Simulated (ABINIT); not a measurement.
# Beyond one shot: P2Ru (Pnnm), part 3 of 3

Wanted: G0W0 and self-consistent gaps of P2Ru (Pnnm), with the cost of the cycles.

ABINIT 10.8.3; LDA and many-body steps on it, plane waves. Known limits of the many-body steps: not at the basis limit; no spin polarisation; d states lean on the start; no spin-orbit coupling; coarse k mesh.

So far. Step 9 (evGW0, cycle 5): Against the cycle before, the gap moves by −0.009 eV. Step 12 (evGW, cycle 1): Against G0W0 in ABINIT (2×2×4 mesh, 131 bands, screening to 130.6 eV, Godby-Needs plasmon pole), the gap moves by +0.048 eV.

## Step 14: Screening, 2×2×4 mesh, 131 bands, screening to 130.6 eV

This step: RPA screening on LDA from quasiparticle energies, plane waves, norm-conserving pseudopotentials.

run.abi

```
acell 3*1.0 Angstrom
rprim 
  5.116900000000 0.000000000000 0.000000000000
  0.000000000000 5.891500000000 0.000000000000
  0.000000000000 0.000000000000 2.870900000000
ntypat 2
znucl 15 44
natom 6
typat 1 1 1 1 2 2
xred 
  0.161700000000 0.372700000000 0.000000000000
  0.838300000000 0.627300000000 0.000000000000
  0.661700000000 0.127300000000 0.500000000000
  0.338300000000 0.872700000000 0.500000000000
  0.000000000000 -0.000000000000 0.000000000000
  0.500000000000 0.500000000000 0.500000000000
pp_dirpath "pseudos"
pseudos "P.upf, Ru.upf"
ecut 40
ngkpt 2 2 4
nshiftk 1
shiftk 0 0 0
kptopt 1
chksymbreak 0
istwfk *1
occopt 1
irdwfk 1
optdriver 3
nband 131
ecuteps 4.8
inclvkb 2
awtr 1
symchi 1
irdqps 1
gwcalctyp 10
nqptdm 11
qptdm 
  0.5000000000 0.0000000000 0.0000000000
  0.0000000000 0.5000000000 0.0000000000
  0.5000000000 0.5000000000 0.0000000000
  0.0000000000 0.0000000000 0.2500000000
  0.5000000000 0.0000000000 0.2500000000
  0.0000000000 0.5000000000 0.2500000000
  0.5000000000 0.5000000000 0.2500000000
  0.0000000000 0.0000000000 0.5000000000
  0.5000000000 0.0000000000 0.5000000000
  0.0000000000 0.5000000000 0.5000000000
  0.5000000000 0.5000000000 0.5000000000
indata_prefix "in"
outdata_prefix "out"
tmpdata_prefix "tmp"
```

mrgscr.stdin

```
2
merged
q0_SCR
out_SCR
1
```

Command:

```
$ OMP_NUM_THREADS=1 mpirun -n 4 abinit run.abi > log; mrgscr < mrgscr.stdin
```

Numbers of over 12 decimals in the logs are rounded to 6 here.

What it wrote:

```text
.Version 10.8.3 of ABINIT. v10.8.2 released Aug 2026.

 Symmetries : space group Pn n m (# 58); Bravais oP (primitive ortho.)
[... echo of the input left out ...]
== DATASET  1 ==================================================================
-   mpi_nproc: 4, omp_nthreads: 1 (-1 if OMP is not activated)

--- !DatasetInfo
iteration_state: {dtset: 1, }
dimensions: {natom: 6, nkpt: 12, mband: 131, nsppol: 1, nspinor: 1, nspden: 1, mpw: 7104, }
cutoff_energies: {ecut:  40.0, pawecutdg:  -1.0, }
[...]
q-point number  1        q = ( 0.500000, 0.000000, 0.000000) [r.l.u.]
--------------------------------------------------------------------------------
[... chi0 elements left out ...]
  Average fulfillment of the sum rule on Im[epsilon] for q-point    2 :     73.52  [%]

--------------------------------------------------------------------------------
  q-point number  2        q = ( 0.000000, 0.500000, 0.000000) [r.l.u.]
--------------------------------------------------------------------------------
[... chi0 elements left out ...]
  Average fulfillment of the sum rule on Im[epsilon] for q-point    3 :     75.15  [%]

 [... 9 further q-points ...]
```

Wall time 2.1 min (4 MPI ranks of Arm Neoverse V1, shared host); peak memory 3.5 GiB.

Numbers from this step:

| Item | Value |
| --- | --- |
| plasma frequency | 28.78 eV |
| plane waves in the screening matrix | 295 |

This screening reads the quasiparticle levels of the cycle before.

## Step 15: evGW, cycle 2

This step: evGW on LDA, plane waves, norm-conserving pseudopotentials.

Edit run.abi of step 14 so:

```diff
@@ -27,12 +27,10 @@
 irdwfk 1
-optdriver 3
+optdriver 4
 nband 131
-ecuteps 4.8
-inclvkb 2
-awtr 1
-symchi 1
-irdqps 1
 gwcalctyp 10
-nqptdm 11
-qptdm 
+ecutsigx 40
+symsigma 1
+nkptgw 12
+kptgw 
+  0.0000000000 0.0000000000 0.0000000000
   0.5000000000 0.0000000000 0.0000000000
@@ -48,2 +46,19 @@
   0.5000000000 0.5000000000 0.5000000000
+bdgw 
+  9 34
+  9 34
+  9 34
+  9 34
+  9 34
+  9 34
+  9 34
+  9 34
+  9 34
+  9 34
+  9 34
+  9 34
+ecuteps 4.8
+irdscr 1
+ppmodel 1
+irdqps 1
 indata_prefix "in"
```

Command:

```
$ OMP_NUM_THREADS=1 mpirun -n 4 abinit run.abi > log
```

What it wrote:

```text
.Version 10.8.3 of ABINIT. v10.8.2 released Aug 2026.

 Symmetries : space group Pn n m (# 58); Bravais oP (primitive ortho.)
[... echo of the input left out ...]
== DATASET  1 ==================================================================
-   mpi_nproc: 4, omp_nthreads: 1 (-1 if OMP is not activated)

--- !DatasetInfo
iteration_state: {dtset: 1, }
dimensions: {natom: 6, nkpt: 12, mband: 131, nsppol: 1, nspinor: 1, nspden: 1, mpw: 7104, }
cutoff_energies: {ecut:  40.0, pawecutdg:  -1.0, }
[...]
.  kptgw no:  3; Maximum DeltaE = (  -0.001   0.000) for band index:  1
[...]
.  kptgw no: 11; Maximum DeltaE = (  -0.002  -0.000) for band index:  2
.  kptgw no: 12; Maximum DeltaE = (  -0.000  -0.000) for band index:  3

== END DATASET(S) ==============================================================
================================================================================

 -outvars: echo values of variables after computation  --------
           etotal      0.0000000000E+00
            nband         131
             nkpt          12
          spgroup          58
 [... the other variables as echoed above ...]

 Calculation completed.
```

Wall time 11 min (4 MPI ranks); peak memory 4 GiB.

Numbers from this step:

```
quasiparticle gap on the mesh                         : 0.8880 eV
gap of the density functional on the mesh             : 0.4607 eV
k of the valence top                                  : 0, 0, 0
k of the conduction bottom                            : 0, 0, 0.25
least direct quasiparticle gap on the computed points : 1.33 eV
```

Against the cycle before, the gap moves by +0.000 eV.

## Step 16: Side by side

Times are wall times on 4 MPI ranks of Arm Neoverse V1, shared host, good to a factor of about two. A run's time includes the screening step that it read.

| run | mesh | bands | screening cutoff (eV) | DFT gap (eV) | gap on the mesh (eV) | direct (eV) | ε∞ used | time |
| --- | --- | --- | --- | --- | --- | --- | --- | --- |
| G0W0 | 2×2×4 | 131 | 130.6 | 0.461 | 0.840 | 1.341 | 15.97 | 3.8 min |
| evGW0, cycle 1 | 2×2×4 | 131 | 130.6 | 0.461 | 0.835 | 1.184 | 15.97 | 15 min |
| evGW0, cycle 2 | 2×2×4 | 131 | 130.6 | 0.461 | 0.797 | 0.797 | 15.97 | 15 min |
| evGW0, cycle 3 | 2×2×4 | 131 | 130.6 | 0.461 | 0.523 | 0.523 | 15.97 | 15 min |
| evGW0, cycle 4 | 2×2×4 | 131 | 130.6 | 0.461 | 0.849 | 1.277 | 15.97 | 15 min |
| evGW0, cycle 5 | 2×2×4 | 131 | 130.6 | 0.461 | 0.840 | 1.270 | 15.97 | 15 min |
| evGW, cycle 1 | 2×2×4 | 131 | 130.6 | 0.461 | 0.888 | 1.331 | 14.56 | 14 min |
| evGW, cycle 2 | 2×2×4 | 131 | 130.6 | 0.461 | 0.888 | 1.330 | 14.39 | 15 min |

## Step 17: What came out

- G0W0: 0.840 eV
- evGW0, cycle 1: 0.835 eV
- evGW0, cycle 2: 0.797 eV
- evGW0, cycle 3: 0.523 eV
- evGW0, cycle 4: 0.849 eV
- evGW0, cycle 5: 0.840 eV
- evGW, cycle 1: 0.888 eV
- evGW, cycle 2: 0.888 eV
- known limits: not at the basis limit; no spin polarisation; d states lean on the start; no spin-orbit coupling; coarse k mesh

Only the bands that the input lists are updated; the others, empty or deep, keep the functional's energies or take a rigid shift. The evGW loop starts from the last levels of evGW0, so its cycles and time come on top of those. evGW0 ends at 0.84 eV, +0.00 eV from G0W0, after 5 cycles that took 57 min beside the first screening; the last moved the gap by 0.009 eV. evGW ends at 0.89 eV, +0.05 eV from G0W0, after 2 cycles that took 29 min beside the first screening; the last moved the gap by 0.000 eV. Bands and cutoff are finite, so the gap is not at the basis limit. The miss can reach some tenths of an eV and take either sign; the mesh is an error of its own. The 2×2×4 mesh is coarse for this cell, which bears on the long-range parts of exchange and screening. In the updated screening the q = 0 part is built from Kohn-Sham bands under a rigid shift, the other q from the quasiparticle levels. The runs have no spin polarisation. For a closed low-spin shell that is the natural state; where a d or f shell is open it is a constraint, and the gap is then not the crystal's own. With d states at the gap, one-shot GW leans hard on its start. The many-body steps are scalar-relativistic: spin-orbit coupling is not in them.

[Paths, hosts, dates, memory and timing lines, banners, echoed tables and standing remarks are left out of the program output.]

[Logs are printed without paths, hosts, clocks, repeated set-up lines and the standing remarks that a program may print on its own settings, such as how far it seeks lower states.]

[Runs of the session that timed out or met a known fault of the program may be left out.]

[Hosts, paths, dates, database ids (printed as entryN), source tags and the programs' standing remarks are cut or masked in the printed files.]

[G0W0 gaps are taken among the corrected bands and points alone; a level outside them can change the order at an edge.]

[Where the unnamed code stands beside ABINIT at settings called matched, ABINIT's density can come from a denser mesh and the files from another edition; pairs whose starting gaps differed by over 0.03 eV were left out, so agreement reads better than it is.]
